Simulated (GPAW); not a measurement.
# TePtSe (model structure): what the settings do to the optical spectrum

Aim: to see which settings the spectrum of TePtSe (model structure) depends on, and what each costs. The structure is a model built here, which may or may not match a known phase. The cell given below was relaxed beforehand with the unnamed code.

Program: GPAW 26.7.0. Level of theory: DFT, LDA, plane-wave PAW (GPAW data sets), scalar-relativistic, RPA, optical limit. Results are calculated unless marked as measured.

Most raw output is cut from this account.

## Step 1: Set-up

The cell holds 3 atoms: 1 Pt, 1 Te and 1 Se. Cell: a = 3.811 Å, b = 3.811 Å, c = 18.601 Å, α = 90.0°, β = 90.0°, γ = 120.0°. The Te of the upper face replaced by Se in a single layer of Te2Pt. Vacuum lies along c.

Coordinates:

```xyz
3
Lattice="3.8113 0.0000 0.0000 -1.9057 3.3007 0.0000 0.0000 0.0000 18.6005" Properties=species:S:1:pos:R:3
Pt    0.0000    2.2005    9.3641
Te    1.9057    1.1002    7.9690
Se   -1.9057    3.3007   10.6315
```

## Step 2: Bands for the response

At the fixed density, many empty bands are solved on the mesh of the response, since the spectrum sums over them.

This step: DFT, LDA, plane-wave PAW (GPAW data sets), scalar-relativistic, bands at fixed density (GPAW 26.7.0).

File nscf.py:

```python
from ase.dft.bandgap import bandgap
from gpaw import GPAW, FermiDirac

calc = GPAW('gs.gpw').fixed_density(kpts={'size': (18, 18, 1), 'gamma': True}, nbands=39, convergence={'bands': 33},
                                    occupations=FermiDirac(0.001), txt='nscf.txt')
print('gap (eV)', bandgap(calc, output=None)[0])
print('direct gap (eV)', bandgap(calc, direct=True, output=None)[0])
calc.write('full.gpw', mode='all')
```

Launch:

```console
$ OMP_NUM_THREADS=1 python nscf.py
```

Run time: 2.1 min. Hardware: 1 thread of Arm Neoverse V2, shared host; peak memory 0.36 GiB.

Read-outs, printed or worked out from the files:

- gap on the k-mesh: 0.9718 eV
- direct gap on the mesh: 1.219 eV

## Step 3: Dielectric function, RPA

Local fields let the induced charge screen the field inside the cell, which as a rule lowers ε, most along directions where the density is uneven.

This step: DFT, LDA, plane-wave PAW (GPAW data sets), scalar-relativistic, RPA, optical limit (GPAW 26.7.0).

File df.py:

```python
from gpaw.response.df import DielectricFunction

df = DielectricFunction('full.gpw', frequencies={'type': 'nonlinear', 'domega0': 0.03, 'omega2': 8},
                        ecut=80,
                        eta=0.1,
                        nbands=33,
                        truncation='2D',
                        txt='df.txt')
for direction in ['x', 'z']:
    df.get_polarizability(xc='RPA', direction=direction, filename=f'df_{direction}.csv')
```

Launch:

```console
$ OMP_NUM_THREADS=1 python df.py
```

The job ended after 82 s (1 thread; peak memory 3.6 GiB).

Read-outs, printed or worked out from the files:

```
static polarisability along x : 8.723 Å
```

The absorbance of the free sheet, E ∥ x has structure finer than the step of the table below, so its rows give means over 0.25 eV, whole bins alone (the curve runs from 0 to 9.55 eV). Peaks (eV: height): 1.556: 13.1, 1.840: 11.8, 2.859: 10.8, 5.765: 15.5, 6.656: 15.2.

Sum at mesh points, not converged in k; values under the direct gap are tails of Lorentzian lines. Absorbance of the free sheet, E ∥ x against photon energy; means over each step:

photon energy (eV), absorbance of the free sheet, E ∥ x (%) and a bar:
```
     0.25        0.0 
     0.50        0.1 
     0.75        0.3 #
     1.00        1.2 ##
     1.25        5.9 ############
     1.50       11.8 ########################
     1.75       10.7 #####################
     2.00        9.7 ###################
     2.25        8.0 ################
     2.50        8.6 #################
     2.75       10.6 #####################
     3.00        9.5 ###################
     3.25        8.8 ##################
     3.50        8.3 #################
     3.75        9.0 ##################
     4.00        7.6 ###############
     4.25        6.6 #############
     4.50        6.0 ############
     4.75        6.4 #############
     5.00        9.1 ##################
     5.25       10.7 #####################
     5.50       12.3 #########################
     5.75       15.0 ##############################
     6.00       14.1 ############################
     6.25       13.1 ##########################
     6.50       13.2 ##########################
     6.75       13.9 ############################
     7.00        9.8 ####################
     7.25        8.7 #################
     7.50        7.2 ##############
     7.75        6.5 #############
     8.00        5.6 ###########
     8.25        5.2 ##########
     8.50        4.9 ##########
     8.75        5.2 ##########
     9.00        6.3 #############
     9.25        6.8 ##############
```

## Step 4: Local-field cutoff, 15 eV

The size of the dielectric matrix is changed.

File df.py:

```python
from gpaw.response.df import DielectricFunction

df = DielectricFunction('full.gpw', frequencies={'type': 'nonlinear', 'domega0': 0.03, 'omega2': 8},
                        ecut=15,
                        eta=0.1,
                        nbands=33,
                        truncation='2D',
                        txt='df.txt')
for direction in ['z']:
    df.get_polarizability(xc='RPA', direction=direction, filename=f'df_{direction}.csv')
```

Launch:

```console
$ OMP_NUM_THREADS=1 python df.py
```

The job ended after 15 s (1 thread; peak memory 0.34 GiB).

The local-field cutoff is low, so local fields may not be converged.

The Im polarisability per area has structure finer than the step of the table below, so its rows give means over 0.25 eV, whole bins alone (the curve runs from 0 to 9.55 eV). Peaks (eV: height): base run 2.281: 0.0554, 3.893: 0.0648, 7.323: 0.140, 7.788: 0.138; local-field cutoff, 15 eV 2.281: 0.0596, 3.850: 0.0638, 7.323: 0.140, 7.788: 0.148.

The runs together. The Im polarisability per area by photon energy; means over each step:

```csv
photon energy (eV),base run (Å),"local-field cutoff, 15 eV (Å)"
0.25,3.2e-4,3.4e-4
0.50,6.8e-4,7.3e-4
0.75,0.00117,0.00125
1.00,0.00205,0.00228
1.25,0.00472,0.00561
1.50,0.0107,0.0122
1.75,0.0189,0.0211
2.00,0.0304,0.0334
2.25,0.0514,0.0556
2.50,0.0488,0.0492
2.75,0.0406,0.0397
3.00,0.0271,0.0264
3.25,0.0296,0.0305
3.50,0.0340,0.0371
3.75,0.0517,0.0549
4.00,0.0578,0.0561
4.25,0.0453,0.0449
4.50,0.0383,0.0379
4.75,0.0490,0.0504
5.00,0.0695,0.0685
5.25,0.0811,0.0792
5.50,0.0867,0.0840
5.75,0.108,0.106
6.00,0.104,0.101
6.25,0.113,0.111
6.50,0.125,0.121
6.75,0.133,0.127
7.00,0.130,0.128
7.25,0.132,0.132
7.50,0.119,0.122
7.75,0.129,0.138
8.00,0.129,0.137
8.25,0.121,0.125
8.50,0.117,0.111
8.75,0.106,0.0962
9.00,0.111,0.0975
9.25,0.123,0.110
```

## Step 5: Tetrahedron sum

Another way to do the sum over the zone.

File df.py:

```python
from gpaw.response.df import DielectricFunction

df = DielectricFunction('full.gpw', frequencies={'type': 'nonlinear', 'domega0': 0.03, 'omega2': 8},
                        ecut=80,
                        eta=0.1,
                        nbands=33,
                        truncation='2D',
                        integrationmode='tetrahedron integration',
                        txt='df.txt')
for direction in ['x']:
    df.get_polarizability(xc='RPA', direction=direction, filename=f'df_{direction}.csv')
```

Launch:

```console
$ OMP_NUM_THREADS=1 python df.py
```

Wall time 79 s (1 thread); peak memory 3.6 GiB.

Numbers from this step:

* static polarisability along x: 8.297 Å

The tetrahedron sum gives smoother curves; where it departs from the point sum, at least one of the two isn't converged on this mesh.

The absorbance of the free sheet has structure finer than the step of the table below, so its rows give means over 0.5 eV, whole bins alone (the curve runs from 0 to 9.55 eV). Peaks (eV: height): base run 1.56: 13.1, 1.84: 11.8, 2.86: 10.8, 5.77: 15.5, 6.66: 15.2; tetrahedron sum 1.56: 11.0, 2.70: 10.5, 5.82: 14.7.

The runs together. Absorbance of the free sheet against photon energy; means over each step:

```
photon energy (eV)  base run (%)  tetrahedron sum (%)
               0.5         0.114               0.0978
               1.0          1.68                 1.28
               1.5          10.3                 9.50
               2.0          9.87                 9.84
               2.5          8.72                 9.17
               3.0          9.65                 9.95
               3.5          8.63                 9.47
               4.0          7.71                 7.22
               4.5          6.20                 5.96
               5.0          8.78                 8.97
               5.5          12.7                 12.8
               6.0          14.2                 14.2
               6.5          13.5                 13.0
               7.0          10.4                 9.87
               7.5          7.34                 7.64
               8.0          5.73                 6.14
               8.5          4.97                 5.23
               9.0          6.20                 6.22
```

The static polarisability goes from 8.72 to 8.30 Å, at about the same cost with the bands' step included (this step alone took 79 s, against 82 s). The two runs hold different numbers of directions, so their times don't compare closely.

## Step 6: Scissors of 1 eV

The gap is opened by hand; the transitions move up and the static response falls.

Edit df.py of step 5 so:

```diff
@@ -7,3 +7,3 @@
                         truncation='2D',
-                        integrationmode='tetrahedron integration',
+                        eshift=1,
                         txt='df.txt')
```

Launch:

```console
$ OMP_NUM_THREADS=1 python df.py
```

Elapsed: 57 s, on 1 thread; peak memory 3.6 GiB.

Numbers from this step:

```
static polarisability along x : 6.155 Å
strongest absorbance peak     : 2.539 eV
peak absorbance               : 20.00 %
```

The absorbance of the free sheet has structure finer than the step of the table below, so its rows give means over 0.2 eV, whole bins alone (the curve runs from 0 to 9.55 eV). Peaks (eV: height): base run 1.56: 13.1, 1.84: 11.8, 2.86: 10.8, 5.77: 15.5, 6.66: 15.2; scissors of 1 eV 2.55: 20.0, 2.82: 17.3, 3.85: 14.4, 6.76: 17.8, 7.67: 17.2.

The runs together. The absorbance of the free sheet by photon energy; means over each step:

```csv
photon energy (eV),base run (%),scissors of 1 eV (%)
0.2,0.0137,0.00333
0.4,0.0574,0.0129
0.6,0.156,0.0304
0.8,0.386,0.0584
1.0,1.13,0.102
1.2,4.38,0.171
1.4,10.2,0.286
1.6,11.5,0.493
1.8,11.0,0.941
2.0,9.59,2.29
2.2,8.46,7.75
2.4,7.40,16.3
2.6,9.85,17.6
2.8,10.7,16.3
3.0,9.51,13.9
3.2,8.83,12.1
3.4,8.34,10.4
3.6,8.67,13.4
3.8,8.94,14.3
4.0,7.62,12.6
4.2,6.66,11.6
4.4,6.45,10.8
4.6,5.82,11.1
4.8,6.72,11.3
5.0,9.17,9.56
5.2,10.4,8.31
5.4,11.4,7.95
5.6,13.8,7.15
5.8,15.0,8.12
6.0,14.1,10.9
6.2,13.5,12.3
6.4,12.6,13.4
6.6,14.3,15.9
6.8,13.2,17.3
7.0,9.79,16.2
7.2,8.78,15.5
7.4,7.96,14.4
7.6,6.62,16.2
7.8,6.51,15.0
8.0,5.51,11.1
8.2,5.24,9.98
8.4,5.02,9.01
8.6,4.83,7.52
8.8,5.40,7.37
9.0,6.38,6.23
9.2,6.71,5.92
9.4,6.99,5.64
```

The static polarisability goes from 8.72 to 6.16 Å, at about the same cost with the bands' step included (this step alone took 57 s, against 82 s). The two runs hold different numbers of directions, so their times don't compare closely.

## Step 7: Coarser mesh, 12×12×1

A change of the response mesh tests the sum over the zone.

This step: DFT, LDA, plane-wave PAW (GPAW data sets), scalar-relativistic, bands at fixed density (GPAW 26.7.0).

Edit nscf.py of step 2 so:

```diff
@@ -3,3 +3,3 @@
 
-calc = GPAW('gs.gpw').fixed_density(kpts={'size': (18, 18, 1), 'gamma': True}, nbands=39, convergence={'bands': 33},
+calc = GPAW('gs.gpw').fixed_density(kpts={'size': (12, 12, 1), 'gamma': True}, nbands=39, convergence={'bands': 33},
                                     occupations=FermiDirac(0.001), txt='nscf.txt')
```

Launch:

```console
$ OMP_NUM_THREADS=1 python nscf.py
```

It took 63 s on 1 thread; peak memory 0.28 GiB.

This step gave:

| Property | Result |
| --- | --- |
| gap on the k-mesh | 0.9775 eV |
| direct gap on the mesh | 1.357 eV |

Against step 2 (now k-mesh 12×12×1), the direct gap on the mesh goes from 1.22 eV to 1.36 eV.

## Step 8: Dielectric function on the coarser mesh, 12×12×1

The spectrum is a sum over the zone, so the mesh is the first thing to converge.

This step: DFT, LDA, plane-wave PAW (GPAW data sets), scalar-relativistic, RPA, optical limit (GPAW 26.7.0).

Edit df.py of step 6 so:

```diff
@@ -7,3 +7,2 @@
                         truncation='2D',
-                        eshift=1,
                         txt='df.txt')
```

Launch:

```console
$ OMP_NUM_THREADS=1 python df.py
```

Wall time 49 s (1 thread); peak memory 3.6 GiB.

Numbers from this step:

| Item | Value |
| --- | --- |
| static polarisability along x | 8.553 Å |

The sum runs over mesh points 0.16 Å⁻¹ apart with no interpolation, so peaks are partly noise of the mesh and static values carry its error.

The absorbance of the free sheet has structure finer than the step of the table below, so its rows give means over 0.5 eV, whole bins alone (the curve runs from 0 to 9.55 eV). Peaks (eV: height): base run 1.56: 13.1, 1.84: 11.8, 2.86: 10.8, 5.77: 15.5, 6.66: 15.2; dielectric function on the coarser mesh, 12×12×1 1.70: 14.1, 2.70: 11.3, 3.76: 11.0, 5.87: 18.2, 6.66: 14.5, 9.09: 7.63.

The runs together. The absorbance of the free sheet by photon energy; means over each step:

```
photon energy (eV)  base run (%)  dielectric function on the coarser mesh, 12×12×1 (%)
               0.5         0.114                                                 0.103
               1.0          1.68                                                  1.24
               1.5          10.3                                                  11.0
               2.0          9.87                                                  9.03
               2.5          8.72                                                  9.13
               3.0          9.65                                                  9.81
               3.5          8.63                                                  8.36
               4.0          7.71                                                  7.59
               4.5          6.20                                                  6.16
               5.0          8.78                                                  9.11
               5.5          12.7                                                  11.8
               6.0          14.2                                                  14.9
               6.5          13.5                                                  13.2
               7.0          10.4                                                  10.7
               7.5          7.34                                                  7.34
               8.0          5.73                                                  5.79
               8.5          4.97                                                  4.73
               9.0          6.20                                                  6.43
```

The static polarisability goes from 8.72 to 8.55 Å, in 55 % of the base run's time with the bands' step included (this step alone took 49 s, against 82 s). The two runs hold different numbers of directions, so their times don't compare closely.

## Step 9: Cost and result

Missteps, static runs and runs along another axis are left out of this table.

Times include the step that made the bands; memory is that of the last step alone.

Times are for 1 thread of Arm Neoverse V2, shared host. The runs compared:

| no. | run | static polarisability along x (Å) | time | memory (GiB) |
| --- | --- | --- | --- | --- |
| 1 | dielectric function, RPA | 8.723 | 3.4 min | 3.6 |
| 2 | tetrahedron sum | 8.297 | 3.4 min | 3.6 |
| 3 | scissors of 1 eV | 6.155 | 3 min | 3.6 |
| 4 | dielectric function on the coarser mesh, 12×12×1 | 8.553 | 1.9 min | 3.6 |

## Step 10: What came out

| Quantity | Value |
| --- | --- |
| static polarisability along x | 8.72 Å |

The static polarisability moves most in “scissors of 1 eV” (-29 %), “tetrahedron sum” (-5 %) and “dielectric function on the coarser mesh, 12×12×1” (-2 %). On the mesh the gap is 0.97 eV and the least direct gap 1.22 eV, so on this mesh the band edges lie at different points. Across the runs of step 9 the static polarisability along x runs from 6.16 Å (scissors of 1 eV) to 8.72 Å (dielectric function, RPA), while the wall time spans a factor of 1.8. Excitons and phonon-assisted transitions are missing; LDA gaps are as a rule too small, which pulls the onset down and the polarisability up. Spin-orbit coupling is left out although heavy atoms are present. The curves end at 10 eV, about where the summed bands run out. GPAW gives the polarisability directly, with the Coulomb interaction cut off across the sheet. In this version of GPAW the matrix elements of the optical limit are incomplete, which can lower ε − 1 by up to a tenth where first-row anions or d states rule, and shift it by more in d metals. In the base run the sum runs over mesh points 0.11 Å⁻¹ apart with no interpolation, so peaks are partly noise of the mesh; over so small a direct gap single mesh points weigh heavily, so ε∞, n and their changes from run to run can be far off. Besides steps told in other documents, this task had 1 run with a known fault of program or setting; those not told in a step above aren't shown.

[Machine, clock and banner lines and Python warnings are left out of the logs.]

[Logs are printed without paths, hosts, clocks, repeated set-up lines and the standing remarks that a program may print on its own settings, such as how far it seeks lower states.]

[Hosts, paths, dates, database ids (printed as entryN), source tags and the programs' standing remarks are cut or masked in the printed files.]
